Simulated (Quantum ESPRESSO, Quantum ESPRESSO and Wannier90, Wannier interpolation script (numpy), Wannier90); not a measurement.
# Os: intrinsic spin Hall effect

How well does Os turn a charge current into a spin current?

Main program and level: Quantum ESPRESSO and Wannier90; PBE, plane waves, spinors with spin–orbit coupling; Wannier interpolation.

Most raw output is cut from this account.

## 1. The structure

The structure is hexagonal, space group P6_3/mmc (No. 194). The conventional cell has a = 2.734 Å, b = 2.734 Å, c = 4.320 Å, α = 90.00°, β = 90.00°, γ = 120.00°. Nearest to Os lie 12 Os at 2.68 to 2.73 Å.

As a file:

```cif
data_structure
_symmetry_space_group_name_H-M 'P 1'
_symmetry_Int_Tables_number 1
_cell_length_a 2.7341
_cell_length_b 2.7341
_cell_length_c 4.3197
_cell_angle_alpha 90.000
_cell_angle_beta 90.000
_cell_angle_gamma 120.000
_cell_volume 27.96
loop_
_atom_site_label
_atom_site_type_symbol
_atom_site_fract_x
_atom_site_fract_y
_atom_site_fract_z
_atom_site_occupancy
Os1 Os 0.33333 0.66667 0.25000 1
Os2 Os 0.66667 0.33333 0.75000 1
```

The cell is taken from the Crystallography Open Database. 

## 2. Self-consistent run

A spin Hall current needs spin–orbit coupling here, so the states are spinors from the start. The run fixes the density and the energy scale for the windows of the Wannier step.

scf.in

```
&control
  calculation = 'scf', prefix = 'w', outdir = './tmp', pseudo_dir = './pseudo'
/
&system
  ibrav = 0, nat = 2, ntyp = 1
  ecutwfc = 63
  occupations = 'smearing', smearing = 'fd', degauss = 0.003675
  nbnd = 55
  noncolin = .true., lspinorb = .true.
/
&electrons
  conv_thr = 1e-09, mixing_beta = 0.4, mixing_mode = 'plain', electron_maxstep = 100
/
CELL_PARAMETERS angstrom
 2.73410000 0.00000000 0.00000000
 -1.36705000 2.36780006 0.00000000
 0.00000000 0.00000000 4.31970000
ATOMIC_SPECIES
 Os 1.0 Os.upf
ATOMIC_POSITIONS crystal
 Os 0.33333333 0.66666667 0.25000000
 Os 0.66666667 0.33333333 0.75000000
K_POINTS automatic
 9 9 5 0 0 0
```

Command:

```bash
> OMP_NUM_THREADS=1 mpirun -n 4 pw.x -nk 4 -in scf.in > scf.out
```

The job ended after 22 s (4 MPI ranks of Intel Xeon Platinum 8559C (Emerald Rapids), shared host; 86 s of CPU time).

This step gave:

```
Fermi energy : 26.47 eV
```

The run, held to time reversal, converged; its Fermi energy lies at 26.47 eV on this program's zero.

## 3. Reference path

A path that lies mostly off the mesh serves as the test of the interpolation.

bands.in

```
&control
  calculation = 'bands', prefix = 'w', outdir = './tmp', pseudo_dir = './pseudo', verbosity = 'low'
/
&system
  ibrav = 0, nat = 2, ntyp = 1
  ecutwfc = 63
  occupations = 'smearing', smearing = 'fd', degauss = 0.003675
  nbnd = 55
  noncolin = .true., lspinorb = .true.
/
&electrons
  conv_thr = 1e-09, mixing_beta = 0.4, mixing_mode = 'plain', electron_maxstep = 100, diago_full_acc = .true.
/
CELL_PARAMETERS angstrom
 2.73410000 0.00000000 0.00000000
 -1.36705000 2.36780006 0.00000000
 0.00000000 0.00000000 4.31970000
ATOMIC_SPECIES
 Os 1.0 Os.upf
ATOMIC_POSITIONS crystal
 Os 0.33333333 0.66666667 0.25000000
 Os 0.66666667 0.33333333 0.75000000
K_POINTS crystal_b
6
 0.00000000 0.00000000 0.00000000 10
 0.50000000 0.00000000 0.00000000 10
 0.33333333 0.33333333 0.00000000 10
 0.00000000 0.00000000 0.00000000 10
 0.00000000 0.00000000 0.50000000 10
 0.50000000 0.00000000 0.50000000 10
```

Command:

```bash
> OMP_NUM_THREADS=1 mpirun -n 4 pw.x -nk 4 -in bands.in > bands.out
```

Elapsed: 18 s, on 4 MPI ranks; 71 s of CPU time.

## 4. States on the Wannier mesh

This interface needs every point of a uniform mesh, without symmetry, and many empty states for the outer window.

nscf.in

```
&control
  calculation = 'nscf', prefix = 'w', outdir = './tmp', pseudo_dir = './pseudo', verbosity = 'low'
/
&system
  ibrav = 0, nat = 2, ntyp = 1
  ecutwfc = 63
  occupations = 'smearing', smearing = 'fd', degauss = 0.003675
  nbnd = 90
  noncolin = .true., lspinorb = .true.
  nosym = .true., noinv = .true.
/
&electrons
  conv_thr = 1e-09, mixing_beta = 0.4, mixing_mode = 'plain', electron_maxstep = 100, diago_full_acc = .true.
/
CELL_PARAMETERS angstrom
 2.73410000 0.00000000 0.00000000
 -1.36705000 2.36780006 0.00000000
 0.00000000 0.00000000 4.31970000
ATOMIC_SPECIES
 Os 1.0 Os.upf
ATOMIC_POSITIONS crystal
 Os 0.33333333 0.66666667 0.25000000
 Os 0.66666667 0.33333333 0.75000000
K_POINTS crystal
108
 0.0000000000 0.0000000000 0.0000000000 0.00925926
 0.0000000000 0.0000000000 0.3333333333 0.00925926
 0.0000000000 0.0000000000 0.6666666667 0.00925926
 ... (the rest of the uniform mesh)
```

Command:

```bash
> OMP_NUM_THREADS=1 mpirun -n 4 pw.x -nk 4 -in nscf.in > nscf.out
```

Run time: 70 s. Hardware: 4 MPI ranks; 4.7 min of CPU time.

## 5. The interface to Wannier90

Overlaps between neighbouring points give spreads and the position operator; the spin matrices serve the spin current.

pw2wan.in

```
&inputpp
  outdir = './tmp', prefix = 'w', seedname = 'w'
  write_mmn = .true., write_amn = .true., write_spn = .true., spn_formatted = .true.
/
```

Command:

```bash
> OMP_NUM_THREADS=1 mpirun -n 4 pw2wannier90.x -in pw2wan.in > pw2wannier90.out
```

Run time: 22 s. Hardware: 4 MPI ranks.

## 6. Wannier90

The subspace is chosen for smoothness across the zone with the frozen states kept; with no localisation steps the functions are the projections of the trial orbitals on that subspace.

w.win

```
num_wann = 36
num_bands = 74
exclude_bands = 1-16
dis_win_max = 70.27
dis_froz_max = 29.47
dis_num_iter = 100
dis_conv_tol = 1e-7
dis_mix_ratio = 0.8
num_iter = 0
conv_tol = 1e-6
conv_window = 4
num_print_cycles = 50
guiding_centres = true
spinors = true
spn_formatted = true
write_u_matrices = true
begin projections
f=0.333333,0.666667,0.250000:s;p;d
f=0.666667,0.333333,0.750000:s;p;d
end projections
begin unit_cell_cart
ang
 2.73410000 0.00000000 0.00000000
 -1.36705000 2.36780006 0.00000000
 0.00000000 0.00000000 4.31970000
end unit_cell_cart
begin atoms_frac
Os 0.33333333 0.66666667 0.25000000
Os 0.66666667 0.33333333 0.75000000
end atoms_frac
mp_grid = 6 6 3
begin kpoints
 0.0000000000 0.0000000000 0.0000000000
 0.0000000000 0.0000000000 0.3333333333
 0.0000000000 0.0000000000 0.6666666667
 ... (the rest of the uniform mesh)
end kpoints
```

Command:

```bash
> OMP_NUM_THREADS=1 mpirun -n 4 wannier90.x w > wannier90.out
```

Wannier90's subspace iteration was stopped at its cap, which is common practice; the check of the interpolation is the first test of the model.

Read from the output:

| Item | Value |
| --- | --- |
| gauge-invariant spread | 30.47 Å² |
| diagonal spread | 0.03931 Å² |
| off-diagonal spread | 21.71 Å² |
| total spread | 52.22 Å² |

## 7. Check of the interpolation

Before any sum the model is held against the path.

w.win

```
(the same file with)
geninterp = true
```

Command:

```bash
> OMP_NUM_THREADS=1 postw90.x w > geninterp.out
```

Wannier model against the run's bands. The electronic bands at the labelled points (eV, zero at the Fermi level; # counts the bands kept):

```csv
point,#11,#12,#13,#14,#15,#16,#17,#18
Γ,-1.99,-1.99,-1.73,-1.73,-1.37,-1.37,-0.31,-0.31
halfway,-2.19,-2.19,-1.20,-1.20,-0.79,-0.79,-0.35,-0.35
M,-2.00,-2.00,1.91,1.91,2.21,2.21,2.76,2.76
halfway,-1.86,-1.86,1.41,1.41,1.95,1.95,2.24,2.24
K,-1.48,-1.48,1.10,1.10,1.57,1.57,1.92,1.92
halfway,-2.09,-2.09,-1.04,-1.04,-0.19,-0.19,0.73,0.73
Γ,-1.99,-1.99,-1.73,-1.73,-1.37,-1.37,-0.31,-0.31
halfway,-2.56,-2.56,-1.94,-1.94,-0.80,-0.80,-0.56,-0.56
A,-3.11,-3.11,-3.11,-3.11,0.68,0.68,0.68,0.68
halfway,-1.98,-1.98,-1.98,-1.98,0.70,0.70,0.70,0.70
L,-0.39,-0.39,-0.39,-0.39,2.19,2.19,2.19,2.19
```

The same for DFT:

```csv
point,#11,#12,#13,#14,#15,#16,#17,#18
Γ,-1.99,-1.99,-1.73,-1.73,-1.37,-1.37,-0.31,-0.31
M,-2.00,-2.00,1.91,1.91,2.21,2.21,2.76,2.76
K,-1.48,-1.48,1.10,1.10,1.57,1.57,1.92,1.92
Γ,-1.99,-1.99,-1.73,-1.73,-1.37,-1.37,-0.31,-0.31
A,-3.09,-3.09,-3.09,-3.09,0.68,0.68,0.68,0.68
L,-0.39,-0.39,-0.39,-0.39,2.18,2.18,2.18,2.18
```

Numbers from this step:

```
miss along the path near the Fermi energy, r.m.s.  : 0.0229 eV
miss along the path near the Fermi energy, largest : 0.2268 eV
```

## 8. Berry-phase sums

Now the model is summed over the zone. Several meshes show the convergence; the finer ones use the symmetry of the state to skip equivalent points.

A script takes Wannier90's subspace and gauge as they are, with no iterations of its own, and reads the exact spin matrices. Pairs of states closer than 0.02 eV are damped in the spin and orbital sums (the key broadening serves the optics alone). Meshes are rounded to multiples of the Wannier mesh, and the results are averaged over the point group, which imposes its zeros and equalities. 

berry.in

```
seed = w
model = wannier90
reduce_mesh = true
fermi_energy = 26.47242
temperature = 300
threads = 4
electrons = 16
meshes = 36 36 18  72 72 36  108 108 54
outer_window = 15.13 70.27
frozen_window = 15.13 29.47
broadening = 0.2
```

Command:

```bash
> python berry.py berry.in
```

Counting electrons on the dense mesh moves the Fermi energy by -118 meV from the typed one; the mesh and smearing of the self-consistent run and the miss of the model all enter. All sums of the script use the moved value.

The model follows the run's bands within 1.5 eV of the Fermi energy to 23 meV r.m.s. and 227 meV at worst, inside the 50 and 400 meV that were set as limits.

On the meshes from coarse to fine the spin Hall component z:xy at 300 K reads -64, -60 and -63 (hbar/e) S/cm. The last step changes it by about 4 %.

T = 300 K, mesh [108, 108, 54]. Table of spin Hall conductivity by shift of the Fermi energy, zero at the neutral filling; values in (hbar/e) S/cm:

```csv
shift of the Fermi energy (eV),z:xy,x:yz,y:zx
-1.50,-270,-299,-346
-1.35,-133,-96.4,-274
-1.20,70.5,46.4,-188
-1.05,38,77.4,19.7
-0.95,-79.7,15.4,40.1
-0.80,-247,-220,-115
-0.65,-303,-305,-163
-0.50,-290,-347,-164
-0.35,-241,-401,-153
-0.20,-168,-294,-139
-0.05,-89.8,-221,-127
0.00,-62.9,-220,-120
0.05,-36.6,-219,-115
0.20,48.6,-208,-94.1
0.35,154,-120,-12.9
0.50,294,122,151
0.65,372,173,281
0.80,424,-112,359
0.95,515,32.7,568
1.05,545,-25.8,587
1.20,465,-193,510
1.35,323,-55.1,592
1.50,340,222,698
```

Lorentzian half width 0.2 eV; sound only where both levels lie in the frozen window. Interband conductivity against photon energy:

```csv
photon energy (eV),Re xx = Re yy (S/cm),Re zz (S/cm)
0.000,1272,1617
0.200,1495,1866
0.400,1988,2535
0.600,2249,3374
0.800,2406,4328
1.000,2497,5995
1.200,2599,7782
1.400,2764,7708
1.600,3143,6327
1.800,3901,5517
2.000,5254,5636
2.200,7697,6769
2.400,11566,8828
2.600,15214,11379
2.800,17324,13352
3.000,17159,13076
3.200,15671,11541
3.400,14465,10432
3.600,13780,10056
3.800,13598,9992
4.000,13909,10192
4.200,14642,10760
4.400,14433,11271
4.600,13165,11605
4.800,11696,11888
5.000,10633,12302
5.200,9744,12312
5.400,8756,11183
5.600,7966,9450
5.800,7638,8060
6.000,7418,7193
```

## 9. Spin Hall conductivity by postw90

postw90 gives one component by its own formula, as a check of size and sign.

w.win

```
(the same file with)
berry = true
berry_task = shc
shc_method = qiao
berry_kmesh = 24 24 12
shc_alpha = 1
shc_beta = 2
shc_gamma = 3
kubo_adpt_smr = false
kubo_smr_fixed_en_width = 0.1
fermi_energy_min = 25.4724
fermi_energy_max = 27.4724
fermi_energy_step = 0.1
```

Command:

```bash
> OMP_NUM_THREADS=1 mpirun -n 4 postw90.x w > shc.out
```

T = 0 K, mesh [24, 24, 12]. Table of spin Hall conductivity, z:xy by shift of the Fermi energy, zero at the Fermi energy typed for the model:

```csv
shift of the Fermi energy (eV),"spin Hall conductivity, z:xy ((hbar/e) S/cm)"
-1.000,-235
-0.900,-250
-0.800,-298
-0.700,-271
-0.600,-254
-0.500,-378
-0.400,-214
-0.300,-73.1
-0.200,-45.5
-0.100,16
0.000,-76.9
0.100,-90.3
0.200,81.8
0.300,168
0.400,308
0.500,262
0.600,422
0.700,534
0.800,425
0.900,426
1.000,446
```

The scan is centred on the Fermi energy typed for the model. At zero temperature and on this coarse mesh it is a rough check: at zero shift it gives -76.9, and the dense sum at 300 K gave -62.9 for this component, at a Fermi energy moved by -118 meV. The two also damp close pairs of states differently (0.1 and 0.02 eV), which matters where spin–orbit splittings are that small.

## 10. By hand

The volume an atom is 13.98 Å³, and its cube root, d = 2.41 Å, serves as a length scale. One conductance quantum over that length gives (e²/h)/d = 3.874×10⁻⁵ S / 2.41×10⁻⁸ cm = 1607 S/cm. The computed -63 (ħ/e) × S/cm is -0.04 of that. For a sample with a resistivity of 50 μΩ cm (σ = 2×10⁴ S/cm, a value assumed for the example) the spin Hall angle, θ = (2e/ħ) σ_s/σ, would be 2 × -63/20000 = -0.63 %; authors who leave out the factor 2 quote half of that.

## 11. What came out

```yaml
spin_hall_conductivity_z_xy_spin_current_field_at_300_k: -63 (hbar/e) S/cm
wannier_functions: 36, miss along the path 23 meV r.m.s. near the Fermi energy
```

In words: The spin Hall conductivity z:xy is -63 (hbar/e) S/cm, a small value. The largest component of the tensor is another one, x:yz with -220 on the last mesh and -218 on the one before. Only the intrinsic part is computed; wherever there are carriers, scattering adds side-jump and skew parts of either sign.

[Logs and program files are shortened in this print: banners, set-up blocks, solver, clock and traceback lines can be left out without a mark of their own.]

[Logs are printed without paths, hosts, clocks, repeated set-up lines and the standing remarks that a program may print on its own settings, such as how far it seeks lower states.]

[Hosts, paths, dates, database ids (printed as entryN), source tags and the programs' standing remarks are cut or masked in the printed files.]

[Where a cell is said to come from a database of computed structures, the database is the Materials Project.]

[Lattice constants of own cells that a recipe calls measured were typed without a cited source.]

[This study's Quantum ESPRESSO runs used version 7.5.]
